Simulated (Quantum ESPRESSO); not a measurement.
# Bands by layer and vacuum level of monolayer T-GeI2, strain +2 %

How far below the vacuum do the levels of monolayer T-GeI2, strain +2 % lie, and where along the normal do they sit? Spin–orbit coupling is left out of the bands unless a step names it.

Main program and level: Quantum ESPRESSO 7.5; DFT, PBEsol, plane waves, ultrasoft GBRV pseudopotentials, scalar-relativistic.

### Step 1. The structure

The cell holds 3 atoms: 2 I and 1 Ge. Its edges and angles: a = 4.213 Å, b = 4.213 Å, c = 18.395 Å, α = 90.0°, β = 90.0°, γ = 120.0°. It derives from GeI2. How the cell was made: sheets cut from a layered crystal; 1 sheet; biaxial strain (%): 2. Regions: L1, 1 atom (1 I); L2, 1 atom (1 Ge); L3, 1 atom (1 I). Vacuum lies along c.

### Step 2. Relaxing the atoms

Levels and vacuum steps follow bond lengths, so the atoms are relaxed first. A dispersion term is on.

Input file relax.in:

```
&control
  calculation = 'relax'
  prefix = 'pes'
  outdir = './tmp'
  pseudo_dir = './pp'
  tprnfor = .true.
  nstep = 45
  forc_conv_thr = 0.00117
/
&system
  ibrav = 0
  nat = 3
  ntyp = 2
  ecutwfc = 40.0
  ecutrho = 200.0
  occupations = 'smearing'
  nbnd = 22
  smearing = 'fd'
  degauss = 0.00147
  vdw_corr = 'dft-d3'
  dftd3_version = 4
/
&electrons
  conv_thr = 1.8e-08
  mixing_beta = 0.3
  electron_maxstep = 120
  mixing_mode = 'local-TF'
/
&ions
/
ATOMIC_SPECIES
I 126.9045 i_pbesol_v1.uspp.F.UPF
Ge 72.6300 ge_pbesol_v1.4.uspp.F.UPF
CELL_PARAMETERS angstrom
 4.212600000 0.000000000 0.000000000
 -2.106300000 3.648218616 0.000000000
 0.000000000 0.000000000 18.395000000
ATOMIC_POSITIONS crystal
I 0.333333333 0.666666667 0.592280511
Ge 0.000000000 0.000000000 0.500000000
I 0.666666667 0.333333333 0.407719489
K_POINTS automatic
6 6 1 0 0 0
```

Started as:

```console
$ OMP_NUM_THREADS=1 mpirun -n 4 pw.x -nk 4 -in relax.in > relax.out
```

The program printed:

```text
Program PWSCF v.7.5 starts

     This program is part of the open-source Quantum ESPRESSO suite
     for quantum simulation of materials; please cite
         "P. Giannozzi et al., J. Phys.:Condens. Matter 21 395502 (2009);
         "P. Giannozzi et al., J. Phys.:Condens. Matter 29 465901 (2017);
         "P. Giannozzi et al., J. Chem. Phys. 152 154105 (2020);
          URL
     in publications or presentations arising from this work. More details at

     Parallel version (MPI & OpenMP), running on       4 processor cores
     Number of MPI processes:                 4
     Threads/MPI process:                     1

     MPI processes distributed on     1 nodes
     164912 MiB available memory on the printing compute node when the environment starts

     Current dimensions of program PWSCF are:
     Max number of different atomic species (ntypx) = 10
     Max number of k-points (npk) =  40000
     Max angular momentum in pseudopotentials (lmaxx) =  4
     Message from routine setup:
     using ibrav=0 with symmetry is DISCOURAGED, use correct ibrav instead

     K-points division:     npool     =       4
     Subspace diagonalization in iterative solution of the eigenvalue problem:
     a serial algorithm will be used

     G-vector sticks info
     --------------------
     sticks:   dense  smooth     PW     G-vecs:    dense   smooth      PW
     Sum         859     691    199                90943    65017   10329

     Using Slab Decomposition

     bravais-lattice index     =            0
     lattice parameter (alat)  =       7.9607  a.u.
     unit-cell volume          =    1907.7764 (a.u.)^3
     number of atoms/cell      =            3
     number of atomic types    =            2
     number of electrons       =        28.00
     number of Kohn-Sham states=           22
     kinetic-energy cutoff     =      40.0000  Ry
     charge density cutoff     =     200.0000  Ry
     scf convergence threshold =      1.8E-08
     mixing beta               =       0.3000
     number of iterations used =            8  local-TF  mixing
     energy convergence thresh.=      1.0E-04
     force convergence thresh. =      1.2E-03
     Exchange-correlation= SLA  PW   PSX  PSC
                           (   1   4  10   8   0   0   0)
     nstep                     =           45

     celldm(1)=   7.960660  celldm(2)=   0.000000  celldm(3)=   0.000000
     celldm(4)=   0.000000  celldm(5)=   0.000000  celldm(6)=   0.000000

     crystal axes: (cart. coord. in units of alat)
               a(1) = (   1.000000   0.000000   0.000000 )
               a(2) = (  -0.500000   0.866025   0.000000 )
               a(3) = (   0.000000   0.000000   4.366662 )

     reciprocal axes: (cart. coord. in units 2 pi/alat)
               b(1) = (  1.000000  0.577350 -0.000000 )
               b(2) = (  0.000000  1.154701  0.000000 )
               b(3) = (  0.000000 -0.000000  0.229008 )

     PseudoPot. # 1 for I  read from file:
     ./pp/i_pbesol_v1.uspp.F.UPF
     Pseudo is Ultrasoft + core correction, Zval =  7.0
     Generated by new atomic code, or converted to UPF format
     Using radial grid of  893 points,  6 beta functions with:
                l(1) =   0
                l(2) =   0
                l(3) =   1
                l(4) =   1
                l(5) =   2
                l(6) =   2
     Q(r) pseudized with  8 coefficients,  rinner =    1.500   1.500   1.500
                                                       1.500   1.500

     PseudoPot. # 2 for Ge read from file:
     ./pp/ge_pbesol_v1.4.uspp.F.UPF
     Pseudo is Ultrasoft + core correction, Zval = 14.0
     Generated by new atomic code, or converted to UPF format
     Using radial grid of  873 points,  6 beta functions with:
                l(1) =   0
                l(2) =   0
                l(3) =   1
                l(4) =   1
                l(5) =   2
                l(6) =   2
     Q(r) pseudized with  8 coefficients,  rinner =    1.400   1.400   1.400
                                                       1.400   1.400

     atomic species   valence    mass     pseudopotential
     I                 7.00   126.90450     I ( 1.00)
     Ge               14.00    72.63000     Ge( 1.00)

     12 Sym. Ops., with inversion, found

   Cartesian axes

     site n.     atom                  positions (alat units)
         1        I      tau(   1) = (  -0.0000000   0.5773503   2.5862888  )
         2        Ge     tau(   2) = (   0.0000000   0.0000000   2.1833310  )
         3        I      tau(   3) = (   0.5000000   0.2886751   1.7803732  )

     --------------------------------------------
     DFT-D3 Dispersion Correction (3-body terms):
     --------------------------------------------
       Reference C6 values for interpolation:

         atom   Coordination number   C6
         Ge         0.000           727.09
         Ge         0.943           633.70
         Ge         1.945           573.31
         Ge         2.919           459.90
         Ge         3.897           360.58
         I          0.000           703.93
         I          0.997           717.00

       Values used:

         atom   Coordination number  R0_AB[au]  C6      C8
         I          3.021            3.532    717.00  65856.01
         Ge         4.811            3.649    360.58  33210.73
         I          3.021            3.532    717.00  65856.01

         Molecular C6 ( Ry / a.u.^6 ) =      5259.55

     number of k points=     7  Fermi-Dirac smearing, width (Ry)=  0.0015
                       cart. coord. in units 2pi/alat
        k(    1) = (   0.0000000   0.0000000   0.0000000), wk =   0.0555556
        k(    2) = (   0.0000000   0.1924501   0.0000000), wk =   0.3333333
        k(    3) = (   0.0000000   0.3849002   0.0000000), wk =   0.3333333
        k(    4) = (   0.0000000  -0.5773503   0.0000000), wk =   0.1666667
        k(    5) = (   0.1666667   0.2886751   0.0000000), wk =   0.3333333
        k(    6) = (   0.1666667   0.4811252   0.0000000), wk =   0.6666667
        k(    7) = (   0.3333333   0.5773503   0.0000000), wk =   0.1111111

     Dense  grid:    90943 G-vectors     FFT dimensions: (  36,  36, 160)

     Smooth grid:    65017 G-vectors     FFT dimensions: (  36,  36, 144)

     Estimated max dynamical RAM per process >     138.44 MB

     Estimated total dynamical RAM >     487.15 MB

     Check: negative core charge=   -0.000002

     Initial potential from superposition of free atoms

     starting charge      27.9990, renormalised to      28.0000

     negative rho (up, down):  1.994E-04 0.000E+00
[...]
the Fermi energy is    -0.8805 ev

!    total energy              =    -343.55840834 Ry
     estimated scf accuracy    <          4.4E-11 Ry
     smearing contrib. (-TS)   =       0.00000000 Ry
     internal energy E=F+TS    =    -343.55840834 Ry

     The total energy is F=E-TS. E is the sum of the following terms:
     one-electron contribution =    -738.07121046 Ry
     hartree contribution      =     380.40674473 Ry
     xc contribution           =    -153.26141726 Ry
     ewald contribution        =     167.40865909 Ry
     DFT-D3 Dispersion         =      -0.04118444 Ry

     convergence has been achieved in   6 iterations

[...]
Forces acting on atoms (cartesian axes, Ry/au):

     atom    1 type  1   force =     0.00000000   -0.00000000    0.00160378
     atom    2 type  2   force =     0.00000000    0.00000000    0.00000000
     atom    3 type  1   force =    -0.00000000   -0.00000000   -0.00160378

     Total force =     0.002268     Total SCF correction =     0.000012
     Energy error            =      1.5E-05 Ry
     Gradient error          =      1.6E-03 Ry/Bohr

     number of scf cycles    =   4
     number of bfgs steps    =   3

     energy             old  =    -343.5583937637 Ry
     energy             new  =    -343.5584083357 Ry

     CASE: energy            _new < energy            _old

     new trust radius        =       0.0061009986 bohr
     new conv_thr            =       0.0000000002 Ry

ATOMIC_POSITIONS (crystal)
I                0.3333333330        0.6666666670        0.5927219456
Ge               0.0000000000        0.0000000000        0.5000000000
I                0.6666666670        0.3333333330        0.4072780544

     XML data file
     NEW-OLD atomic charge density approx. for the potential

     Check: negative core charge=   -0.000002

     negative rho (up, down):  7.183E-05 0.000E+00

     total cpu time spent up to now is       33.3 secs

     per-process dynamical memory:    73.2 Mb

     Self-consistent Calculation

     iteration #  1     ecut=    40.00 Ry     beta= 0.30
     Davidson diagonalization with overlap
     ethr =  1.00E-06,  avg # of iterations =  2.0

     Threshold (ethr) on eigenvalues was too large:
     Diagonalizing with lowered threshold

     Davidson diagonalization with overlap
     ethr =  3.17E-09,  avg # of iterations =  5.0

     negative rho (up, down):  7.188E-05 0.000E+00

     total cpu time spent up to now is       35.3 secs

     total energy              =    -343.55842461 Ry
     estimated scf accuracy    <       0.00000119 Ry

     iteration #  2     ecut=    40.00 Ry     beta= 0.30
     Davidson diagonalization with overlap
     ethr =  4.24E-09,  avg # of iterations =  1.0

     negative rho (up, down):  7.232E-05 0.000E+00

     total cpu time spent up to now is       36.5 secs

     total energy              =    -343.55842433 Ry
     estimated scf accuracy    <       0.00000072 Ry

     iteration #  3     ecut=    40.00 Ry     beta= 0.30
     Davidson diagonalization with overlap
     ethr =  2.58E-09,  avg # of iterations =  2.0

     negative rho (up, down):  7.335E-05 0.000E+00

     total cpu time spent up to now is       37.6 secs

     total energy              =    -343.55842442 Ry
     estimated scf accuracy    <       0.00000002 Ry

     iteration #  4     ecut=    40.00 Ry     beta= 0.30
     Davidson diagonalization with overlap
     ethr =  7.08E-11,  avg # of iterations =  2.6

     negative rho (up, down):  7.350E-05 0.000E+00

     total cpu time spent up to now is       38.9 secs

     total energy              =    -343.55842442 Ry
     estimated scf accuracy    <          2.8E-09 Ry

     iteration #  5     ecut=    40.00 Ry     beta= 0.30
     Davidson diagonalization with overlap
     ethr =  1.00E-11,  avg # of iterations =  3.1

     negative rho (up, down):  7.328E-05 0.000E+00

     total cpu time spent up to now is       40.1 secs

     total energy              =    -343.55842442 Ry
     estimated scf accuracy    <          4.1E-10 Ry

     iteration #  6     ecut=    40.00 Ry     beta= 0.30
     Davidson diagonalization with overlap
     ethr =  1.45E-12,  avg # of iterations =  1.1

     negative rho (up, down):  7.197E-05 0.000E+00

     total cpu time spent up to now is       40.9 secs

     End of self-consistent calculation

          k = 0.0000 0.0000 0.0000 (  8037 PWs)   bands (ev):

[...]
0.5851   2.9166   3.3022   3.8786   4.8315   5.3308

          k = 0.0000 0.1925 0.0000 (  8102 PWs)   bands (ev):

[...]
1.1064   3.2917   3.4329   4.2150   4.3139   5.2293

          k = 0.0000 0.3849 0.0000 (  8166 PWs)   bands (ev):

[...]
1.7351   3.2088   4.1324   4.4880   5.1946   5.8122

          k = 0.0000-0.5774 0.0000 (  8170 PWs)   bands (ev):

   -26.2379 -26.2341 -26.2297 -26.2277 -26.2264 -14.0812 -13.9372  -9.6836
    -6.1753  -4.6787  -4.6012  -3.5487  -3.2313  -3.1069   0.7590   1.5440
     1.7983   2.8688   5.4579   5.4777   5.5886   5.8662

          k = 0.1667 0.2887 0.0000 (  8144 PWs)   bands (ev):

   -26.2364 -26.2345 -26.2294 -26.2285 -26.2273 -14.5378 -13.9817  -9.1848
    -5.2453  -5.0440  -4.0493  -3.6279  -3.2960  -2.1682   0.8251   1.4013
     1.5298   3.6309   3.9336   4.4662   4.5583   4.9430

          k = 0.1667 0.4811 0.0000 (  8156 PWs)   bands (ev):

   -26.2372 -26.2347 -26.2292 -26.2280 -26.2268 -14.1282 -13.8918  -9.6376
    -5.9283  -5.2125  -4.7446  -3.7305  -3.3721  -2.4714   1.2075   1.5057
     1.8523   3.5629   4.9029   5.1473   5.6209   5.8301

          k = 0.3333 0.5774 0.0000 (  8190 PWs)   bands (ev):

   -26.2360 -26.2360 -26.2285 -26.2275 -26.2275 -13.9166 -13.9166  -9.7834
    -5.6509  -5.6509  -5.3399  -3.5884  -3.5884  -2.3750   1.5623   1.5623
     2.0452   4.8751   5.3624   5.3624   5.6737   6.0733

     the Fermi energy is    -0.8823 ev

!    total energy              =    -343.55842442 Ry
     estimated scf accuracy    <          1.5E-10 Ry
     smearing contrib. (-TS)   =       0.00000000 Ry
     internal energy E=F+TS    =    -343.55842442 Ry

     The total energy is F=E-TS. E is the sum of the following terms:
     one-electron contribution =    -737.52901162 Ry
     hartree contribution      =     380.13418551 Ry
     xc contribution           =    -153.25920034 Ry
     ewald contribution        =     167.13676353 Ry
     DFT-D3 Dispersion         =      -0.04116151 Ry

     convergence has been achieved in   6 iterations

     negative rho (up, down):  7.197E-05 0.000E+00

     Forces acting on atoms (cartesian axes, Ry/au):

     atom    1 type  1   force =     0.00000000    0.00000000    0.00104027
     atom    2 type  2   force =     0.00000000    0.00000000    0.00000000
     atom    3 type  1   force =     0.00000000    0.00000000   -0.00104027

     Total force =     0.001471     Total SCF correction =     0.000024
     Energy error            =      1.6E-05 Ry
     Gradient error          =      1.0E-03 Ry/Bohr

     bfgs converged in   5 scf cycles and   4 bfgs steps
     (criteria: energy <  1.0E-04 Ry, force <  1.2E-03 Ry/Bohr)

     End of BFGS Geometry Optimization

     Final energy             =    -343.5584244233 Ry

     File ./tmp/pes.bfgs deleted, as requested
Begin final coordinates

ATOMIC_POSITIONS (crystal)
I                0.3333333330        0.6666666670        0.5927219456
Ge               0.0000000000        0.0000000000        0.5000000000
I                0.6666666670        0.3333333330        0.4072780544
End final coordinates

     XML data file, charge density, pseudopotentials, collected wavefunctions

     Called by init_run:

     Called by electrons:

     Called by c_bands:

     Called by *egterg:

     Called by h_psi:
                                        0.00s GPU  (     267 calls)

     General routines

     Parallel routines

=------------------------------------------------------------------------------=
   JOB DONE.
=------------------------------------------------------------------------------=
```

It took 42 s on 4 MPI ranks of Arm Neoverse V2, shared host.

The steps of the relaxation:

| step | energy less that of the first step (eV) | largest force (eV/Å) |
| --- | --- | --- |
| 1 | 0.0000 | 0.0634 |
| 2 | -0.0002 | 0.0575 |
| 3 | -0.0003 | 0.0509 |
| 4 | -0.0005 | 0.0412 |
| 5 | -0.0007 | 0.0267 |

Final coordinates:

```cif
data_structure
_symmetry_space_group_name_H-M 'P 1'
_symmetry_Int_Tables_number 1
_cell_length_a 4.2126
_cell_length_b 4.2126
_cell_length_c 18.3950
_cell_angle_alpha 90.000
_cell_angle_beta 90.000
_cell_angle_gamma 120.000
_cell_volume 282.70
loop_
_atom_site_label
_atom_site_type_symbol
_atom_site_fract_x
_atom_site_fract_y
_atom_site_fract_z
_atom_site_occupancy
I1 I 0.33333 0.66667 0.59272 1
Ge2 Ge 0.00000 0.00000 0.50000 1
I3 I 0.66667 0.33333 0.40728 1
```

This step gave:

```
free energy       : -4674.3505 eV
Fermi energy      : -0.8823 eV
gap on the k-mesh : 2.003 eV
```

The relaxation ends 0.2 meV an atom lower, with a largest force of 0.027 eV/Å.

[end of part 1 of 3]

[Logs are printed without paths, hosts, clocks, repeated set-up lines and the standing remarks that a program may print on its own settings, such as how far it seeks lower states.]

[Hosts, paths, dates, database ids (printed as entryN), source tags and the programs' standing remarks are cut or masked in the printed files.]

[Maps of the electrostatic potential energy from the unnamed code leave out the sawtooth potential of an applied field or a dipole correction, so their vacuum need not be flat; work functions include it.]
